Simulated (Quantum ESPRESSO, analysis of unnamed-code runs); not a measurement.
# Calculated records

```
! title: LiBr (Fm-3m):V_Br, the line between charges +1/0 (Quantum ESPRESSO)
! method: Quantum ESPRESSO plane-wave DFT, PBE, GBRV 1.5 PBE potentials; relaxation of all atoms of a defect supercell at fixed charge in a uniform background (and 2 further levels or steps)
! program: Quantum ESPRESSO 7.5 and analysis of the unnamed code runs 0.2.0
! settings of one run: cutoff 612.256 eV, 85 bands, potential files Br: br_pbe_v1.4.uspp.F.UPF, Li: li_pbe_v1.4.uspp.F.UPF, valence Br: 7.0, Li: 3.0 e, potential kinds Br: us, Li: us
! cost: 10 runs, 9.7 min in all on 4 MPI ranks of Arm Neoverse V2, shared host (the runs of this entry)
! notes: These are differences at fixed charge from uncorrected cell energies; ions beyond the cell can’t answer, so in an ionic host they are too small. No level is placed here, since that needs the host’s edges and a correction. Limits: one start from small random displacements, which can miss a deeper distorted minimum; one cell of 31 atoms at the zone centre, images 9.5 Å apart; that one point can miss the host’s band edges, so a level near an edge may be bound by the sampling alone; PBE makes the gap too small and tends to spread out bound carriers.
! ΔQ: 1.81 amu½ Å
! relaxation energy of charge plus 1: 0.44 eV
! relaxation energy of charge 0: 0.23 eV
! Huang–Rhys factor of charge 0: 9.2
CELL_PARAMETERS angstrom
-5.50941 5.50941 5.50941
5.50941 -5.50941 5.50941
5.50941 5.50941 -5.50941
ATOMIC_POSITIONS crystal
Li 0.00038 0.00043 0.99990
Li 0.99888 0.24762 0.74886
Li 0.99859 0.49807 0.49831
Li 0.00084 0.74950 0.25137
Li 0.25000 0.99939 0.74963
Li 0.24793 0.24799 0.49879
Li 0.24730 0.50062 0.24683
Li 0.24923 0.75047 0.99871
Li 0.50056 0.99908 0.49912
Li 0.49933 0.24726 0.24680
Li 0.49939 0.49919 0.99765
Li 0.49945 0.74934 0.75090
Li 0.74919 0.00074 0.24920
Li 0.74942 0.25061 0.99840
Li 0.75253 0.50120 0.75296
Li 0.75221 0.75271 0.49862
Br 0.99969 0.99970 0.49887
Br 0.00357 0.25192 0.25052
Br 0.99982 0.50000 0.99926
Br 0.99533 0.74760 0.74715
Br 0.25180 0.00422 0.25133
Br 0.25171 0.25162 0.00255
Br 0.25121 0.49910 0.74639
Br 0.25157 0.74808 0.49954
Br 0.49954 0.99961 0.99880
Br 0.50012 0.25194 0.74690
Br 0.49912 0.74769 0.25058
Br 0.74753 0.99546 0.74685
Br 0.74771 0.25167 0.49906
Br 0.74749 0.49976 0.25114
Br 0.74760 0.74789 0.99554
```

[Logs are printed without paths, hosts, clocks, repeated set-up lines and the standing remarks that a program may print on its own settings, such as how far it seeks lower states.]

[Hosts, paths, dates, database ids (printed as entryN), source tags and the programs' standing remarks are cut or masked in the printed files.]
